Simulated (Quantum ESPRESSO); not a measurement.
# CrSBr: parallel and opposed starts, part 2 of 2

A self-consistent run ends on one state, which hangs on the start. Several orders of CrSBr are started in Quantum ESPRESSO and their energies compared.

Quantum ESPRESSO 7.5; PBE with U = 3.5 eV on Cr d (ortho-atomic projectors); plane waves with GBRV 1.5 PBE potentials, no spin-orbit coupling.

So far: Set-up; Start 1: ferro ++.

## Step 3: Run 2, typed as antiferro +−

pw.in reads:

```
&CONTROL
  calculation = 'scf'
  prefix = 'pwscf'
  outdir = './tmp'
  pseudo_dir = './pseudo'
  disk_io = 'nowf'
/
&SYSTEM
  ibrav = 0
  celldm(1) = 8
  nat = 6
  ntyp = 4
  ecutwfc = 40
  ecutrho = 280
  nbnd = 37
  occupations = 'smearing'
  smearing = 'fd'
  degauss = 0.00367493
  nspin = 2
  starting_magnetization(1) = 0.2143
  starting_magnetization(2) = -0.2143
  starting_magnetization(3) = 0
  starting_magnetization(4) = 0
/
&ELECTRONS
  conv_thr = 1.2d-08
  electron_maxstep = 150
  mixing_beta = 0.3
/
ATOMIC_SPECIES
Cr1    51.9961 cr_pbe_v1.5.uspp.F.UPF
Cr2    51.9961 cr_pbe_v1.5.uspp.F.UPF
S      32.0600 s_pbe_v1.4.uspp.F.UPF
Br     79.9040 br_pbe_v1.4.uspp.F.UPF
CELL_PARAMETERS alat
   0.8363115576062    0.0000000000000    0.0000000000000
   0.0000000000000    1.1233174237334    0.0000000000000
   0.0000000000000    0.0000000000000    1.9828051400013
ATOMIC_POSITIONS crystal
Cr1     0.5000000000    0.0000000000    0.8787434000
Cr2     0.0000000000    0.5000000000    0.1212566000
S       0.5000000000    0.5000000000    0.9295014300
S       0.0000000000    0.0000000000    0.0704985700
Br      0.0000000000    0.0000000000    0.6659578600
Br      0.5000000000    0.5000000000    0.3340421400
K_POINTS automatic
6 6 6 0 0 0
HUBBARD {ortho-atomic}
U Cr1-3d 3.5000
U Cr2-3d 3.5000
```

Run with:

```console
$ OMP_NUM_THREADS=1 mpirun -n 4 pw.x -nk 4 -in pw.in > pw.out
```

The program printed:

```text
[banner, memory and clock lines left out]
Program PWSCF v.7.5 starts

     Message from routine setup:
     using ibrav=0 with symmetry is DISCOURAGED, use correct ibrav instead

     bravais-lattice index     =            0
     lattice parameter (alat)  =       8.0000  a.u.
     unit-cell volume          =     953.7193 (a.u.)^3
     number of atoms/cell      =            6
     number of atomic types    =            4
     number of electrons       =        54.00
     number of Kohn-Sham states=           37
     kinetic-energy cutoff     =      40.0000  Ry
     charge density cutoff     =     280.0000  Ry
     scf convergence threshold =      1.2E-08
     mixing beta               =       0.3000
     number of iterations used =            8  plain     mixing
     Exchange-correlation=  SLA  PW   PBX  PBC
                           (   1   4   3   4   0   0   0)
     Hubbard projectors: ortho-atomic
     Hubbard parameters of DFT+U (Dudarev formulation) in eV:
     U(Cr1-3d) =  3.5000
     U(Cr2-3d) =  3.5000

     Internal variables: lda_plus_u =T, lda_plus_u_kind = 0

     Internal variables: orbital_resolved =F, hub_pot_fix =F, apply_U = F

     celldm(1)=   8.000000  celldm(2)=   0.000000  celldm(3)=   0.000000
     celldm(4)=   0.000000  celldm(5)=   0.000000  celldm(6)=   0.000000

     crystal axes: (cart. coord. in units of alat)
               a(1) = (   0.836312   0.000000   0.000000 )
               a(2) = (   0.000000   1.123317   0.000000 )
               a(3) = (   0.000000   0.000000   1.982805 )

     reciprocal axes: (cart. coord. in units 2 pi/alat)
               b(1) = (  1.195727  0.000000  0.000000 )
               b(2) = (  0.000000  0.890220  0.000000 )
               b(3) = (  0.000000  0.000000  0.504336 )

     PseudoPot. # 1 for Cr read from file:
     cr_pbe_v1.5.uspp.F.UPF
     Pseudo is Ultrasoft + core correction, Zval = 14.0

     PseudoPot. # 2 for Cr read from file:
     cr_pbe_v1.5.uspp.F.UPF
     Pseudo is Ultrasoft + core correction, Zval = 14.0

     PseudoPot. # 3 for S  read from file:
     s_pbe_v1.4.uspp.F.UPF
     Pseudo is Ultrasoft + core correction, Zval =  6.0

     PseudoPot. # 4 for Br read from file:
     br_pbe_v1.4.uspp.F.UPF
     Pseudo is Ultrasoft + core correction, Zval =  7.0

     atomic species   valence    mass     pseudopotential
     Cr1              14.00    51.99610     Cr( 1.00)
     Cr2              14.00    51.99610     Cr( 1.00)
     S                 6.00    32.06000     S ( 1.00)
     Br                7.00    79.90400     Br( 1.00)

     Starting magnetic structure
     atomic species   magnetization
     Cr1             0.214
     Cr2            -0.214
     S               0.000
     Br              0.000

      4 Sym. Ops. (no inversion) found

   Cartesian axes

     site n.     atom                  positions (alat units)
         1        Cr1    tau(   1) = (   0.4181558   0.0000000   1.7423769  )
         2        Cr2    tau(   2) = (   0.0000000   0.5616587   0.2404282  )
         3        S      tau(   3) = (   0.4181558   0.5616587   1.8430202  )
         4        S      tau(   4) = (   0.0000000   0.0000000   0.1397849  )
         5        Br     tau(   5) = (   0.0000000   0.0000000   1.3204647  )
         6        Br     tau(   6) = (   0.4181558   0.5616587   0.6623405  )

     number of k points=    64  Fermi-Dirac smearing, width (Ry)=  0.0037
                       cart. coord. in units 2pi/alat
        k(    1) = (   0.0000000   0.0000000   0.0000000), wk =   0.0046296
        k(    2) = (   0.0000000   0.0000000   0.0840560), wk =   0.0092593
        k(    3) = (   0.0000000   0.0000000   0.1681120), wk =   0.0092593
        k(    4) = (   0.0000000   0.0000000  -0.2521680), wk =   0.0046296
        k(    5) = (   0.0000000   0.1483701   0.0000000), wk =   0.0092593
        [... 59 further k-points ...]

     Dense  grid:    75421 G-vectors     FFT dimensions: (  36,  48,  90)

     Smooth grid:    32697 G-vectors     FFT dimensions: (  27,  40,  64)

     Check: negative core charge=   -0.000003
     Generating pointlists ...
     new r_m :   0.2331 (alat units)  1.8651 (a.u.) for type    1
     new r_m :   0.2331 (alat units)  1.8651 (a.u.) for type    2
     new r_m :   0.2331 (alat units)  1.8651 (a.u.) for type    3
     new r_m :   0.2450 (alat units)  1.9603 (a.u.) for type    4

     Initial potential from superposition of free atoms

     starting charge      51.9999, renormalised to      54.0000

     negative rho (up, down):  2.002E-03 2.002E-03

     STARTING HUBBARD OCCUPATIONS:

     =================== HUBBARD OCCUPATIONS ===================
     ------------------------ ATOM    1 ------------------------
     Tr[ns(  1)] (up, down, total) =   3.40000  0.00000  3.40000
     Atomic magnetic moment for atom   1 =   3.40000
     [... lines left out ...]
     ------------------------ ATOM    2 ------------------------
     Tr[ns(  2)] (up, down, total) =   0.00000  3.40000  3.40000
     Atomic magnetic moment for atom   2 =  -3.40000
     [... lines left out ...]
     Number of occupied Hubbard levels =    6.8000

     Atomic wfc used for Hubbard projectors are orthogonalized

     Starting wfcs are   36 randomized atomic wfcs +    1 random wfcs

     Self-consistent Calculation

     iteration #  1     ecut=    40.00 Ry     beta= 0.30
     Davidson diagonalization with overlap
     ethr =  1.00E-02,  avg # of iterations =  4.6

     =================== HUBBARD OCCUPATIONS ===================
     ------------------------ ATOM    1 ------------------------
     Tr[ns(  1)] (up, down, total) =   3.56637  0.37992  3.94629
     Atomic magnetic moment for atom   1 =   3.18645
     [... lines left out ...]
     ------------------------ ATOM    2 ------------------------
     Tr[ns(  2)] (up, down, total) =   0.37993  3.56641  3.94634
     Atomic magnetic moment for atom   2 =  -3.18647
     [... lines left out ...]
     Number of occupied Hubbard levels =    7.8926

     negative rho (up, down):  2.089E-03 2.089E-03

     total energy              =    -492.64977912 Ry
     estimated scf accuracy    <       1.20030531 Ry

     total magnetization       =     0.00 Bohr mag/cell
     absolute magnetization    =     6.80 Bohr mag/cell

     iteration #  2     ecut=    40.00 Ry     beta= 0.30
     Davidson diagonalization with overlap
     ethr =  2.22E-03,  avg # of iterations =  2.0

     negative rho (up, down):  2.040E-03 2.040E-03

     total energy              =    -492.90118585 Ry
     estimated scf accuracy    <       0.09212251 Ry

     total magnetization       =     0.00 Bohr mag/cell
     absolute magnetization    =     7.10 Bohr mag/cell

     [... further iterations left out ...]

     iteration # 13     ecut=    40.00 Ry     beta= 0.30
     Davidson diagonalization with overlap
     ethr =  1.01E-09,  avg # of iterations =  2.0

     negative rho (up, down):  3.831E-03 3.831E-03

     total energy              =    -492.93636349 Ry
     estimated scf accuracy    <       0.00000002 Ry

     total magnetization       =     0.00 Bohr mag/cell
     absolute magnetization    =     7.12 Bohr mag/cell

     iteration # 14     ecut=    40.00 Ry     beta= 0.30
     Davidson diagonalization with overlap
     ethr =  3.19E-11,  avg # of iterations =  3.8

     negative rho (up, down):  3.832E-03 3.832E-03

     Magnetic moment per site  (integrated on atomic sphere of radius R)
     atom   1 (R=0.233)  charge= 11.8173  magn=  2.9036
     atom   2 (R=0.233)  charge= 11.8173  magn= -2.9036
     atom   3 (R=0.233)  charge=  4.1376  magn=  0.0362
     atom   4 (R=0.233)  charge=  4.1376  magn= -0.0362
     atom   5 (R=0.245)  charge=  4.7696  magn= -0.0477
     atom   6 (R=0.245)  charge=  4.7696  magn=  0.0477

     End of self-consistent calculation

     =================== HUBBARD OCCUPATIONS ===================
     ------------------------ ATOM    1 ------------------------
     Tr[ns(  1)] (up, down, total) =   3.82112  0.53101  4.35213
     Atomic magnetic moment for atom   1 =   3.29011
     [... lines left out ...]
     ------------------------ ATOM    2 ------------------------
     Tr[ns(  2)] (up, down, total) =   0.53101  3.82112  4.35213
     Atomic magnetic moment for atom   2 =  -3.29011
     [... lines left out ...]
     Number of occupied Hubbard levels =    8.7043

     Number of k-points >= 100: set verbosity='high' to print the bands.

     the Fermi energy is     5.4441 ev

!    total energy              =    -492.93636366 Ry
     estimated scf accuracy    <          8.1E-09 Ry
     smearing contrib. (-TS)   =      -0.00000127 Ry
     internal energy E=F+TS    =    -492.93636239 Ry

     The total energy is F=E-TS. E is the sum of the following terms:
     one-electron contribution =    -395.70201355 Ry
     hartree contribution      =     213.22546986 Ry
     xc contribution           =    -114.38013107 Ry
     ewald contribution        =    -196.33329426 Ry
     Hubbard energy            =       0.25360663 Ry

     total magnetization       =     0.00 Bohr mag/cell
     absolute magnetization    =     7.12 Bohr mag/cell

     convergence has been achieved in  14 iterations
```

It took 1.9 min on 4 MPI ranks of Arm Neoverse V2, shared host; peak memory 0.99 GiB.

Spin moment in the atom's sphere by atom:

```
atom  spin moment in the atom's sphere (μB)
 Cr1                                   2.90
 Cr2                                  -2.90
  S3                                   0.04
  S4                                  -0.04
 Br5                                  -0.05
 Br6                                   0.05
```

This step gave:

| Property | Result |
| --- | --- |
| smearing term TS | 1.73e-5 eV |
| magnetization | 0 μB |
| absolute magnetization | 7.116 μB |
| final state | antiferromagnetic |

## Step 4: Run 3 (no spin polarisation)

pw.in: that of step 3 with these lines changed.

```diff
@@ -11,3 +11,3 @@
   nat = 6
-  ntyp = 4
+  ntyp = 3
   ecutwfc = 40
@@ -18,7 +18,2 @@
   degauss = 0.00367493
-  nspin = 2
-  starting_magnetization(1) = 0.2143
-  starting_magnetization(2) = -0.2143
-  starting_magnetization(3) = 0
-  starting_magnetization(4) = 0
 /
@@ -30,4 +25,3 @@
 ATOMIC_SPECIES
-Cr1    51.9961 cr_pbe_v1.5.uspp.F.UPF
-Cr2    51.9961 cr_pbe_v1.5.uspp.F.UPF
+Cr     51.9961 cr_pbe_v1.5.uspp.F.UPF
 S      32.0600 s_pbe_v1.4.uspp.F.UPF
@@ -39,4 +33,4 @@
 ATOMIC_POSITIONS crystal
-Cr1     0.5000000000    0.0000000000    0.8787434000
-Cr2     0.0000000000    0.5000000000    0.1212566000
+Cr      0.5000000000    0.0000000000    0.8787434000
+Cr      0.0000000000    0.5000000000    0.1212566000
 S       0.5000000000    0.5000000000    0.9295014300
@@ -48,3 +42,2 @@
 HUBBARD {ortho-atomic}
-U Cr1-3d 3.5000
-U Cr2-3d 3.5000
+U Cr-3d 3.5000
```

The program printed:

```text
     [... lines left out ...]
Program PWSCF v.7.5 starts
     [... lines left out ...]
     number of atoms/cell      =            6
     [... lines left out ...]
     number of electrons       =        54.00
     number of Kohn-Sham states=           37
     kinetic-energy cutoff     =      40.0000  Ry
     charge density cutoff     =     280.0000  Ry
     scf convergence threshold =      1.2E-08
     [... lines left out ...]
      8 Sym. Ops., with inversion, found ( 4 have fractional translation)
     [... lines left out ...]
     number of k points=    64  Fermi-Dirac smearing, width (Ry)=  0.0037
     [... lines left out ...]
     iteration # 18     ecut=    40.00 Ry     beta= 0.30
     [... lines left out ...]
     Tr[ns(  1)] =   4.52799
     [... lines left out ...]
     Tr[ns(  2)] =   4.52799
     [... lines left out ...]
     the Fermi energy is     5.7565 ev
!    total energy              =    -492.39596750 Ry
     estimated scf accuracy    <          5.0E-09 Ry
     smearing contrib. (-TS)   =      -0.01069923 Ry
     [... lines left out ...]
     convergence has been achieved in  18 iterations
```

The job ended after 65 s (4 MPI ranks; peak memory 0.74 GiB; 4.3 min of CPU time).

Read from the output:

```yaml
smearing_term_ts: 0.1456 eV
final_state: non-magnetic (no spin polarisation)
```

## Step 5: The states side by side

An order is kept where moments of 0.15 μB or more survive with the typed signs; meshes match where a doubled cell samples the same k points as the first cell.

Orders:

```csv
start,final state,typed order kept,energy over the lowest (meV a seeded atom),largest site moment (μB),net moment (μB a cell of the first run),mesh matched,CPU time (s)
ferro ++,ferromagnetic,yes,0,2.952,6,yes,433.3
antiferro +-,antiferromagnetic,yes,58.28,2.904,0,yes,448.9
no spin polarisation,non-magnetic,-,3735,0,0,yes,258.1
```

## Step 6: Occupations of the corrected shells in the lowest state

Occupations of the Hubbard shells:

| block | type | shell | spin | electrons | occupation numbers |
| --- | --- | --- | --- | --- | --- |
| 1 | Cr | 3d | up | 3.846 | 0.431 0.476 0.976 0.981 0.981 |
| 1 | Cr | 3d | down | 0.5114 | 0.039 0.040 0.040 0.191 0.200 |
| 2 | Cr | 3d | up | 3.846 | 0.431 0.476 0.976 0.981 0.981 |
| 2 | Cr | 3d | down | 0.5114 | 0.039 0.040 0.040 0.191 0.200 |

## Step 7: Outcome

```
lowest state found                       : ferromagnetic (from ferro ++)
largest site moment                      : 2.95 μB
next state with moments                  : antiferromagnetic, 58.3 meV a seeded atom higher
state without moments (under the same U) : 3735 meV a seeded atom higher
```

In words: Under a U the spinless run pays the Hubbard penalty of a partly filled shell, so its energy overstates what forming the moments gains. This is the lowest of 3 collinear or spinless starts, no proof of the ground state.

[Logs and program files are shortened in this print: banners, set-up blocks, solver, clock and traceback lines can be left out without a mark of their own.]

[Logs are printed without paths, hosts, clocks, repeated set-up lines and the standing remarks that a program may print on its own settings, such as how far it seeks lower states.]

[Hosts, paths, dates, database ids (printed as entryN), source tags and the programs' standing remarks are cut or masked in the printed files.]

[Where a cell is said to come from a database of computed structures, the database is the Materials Project.]
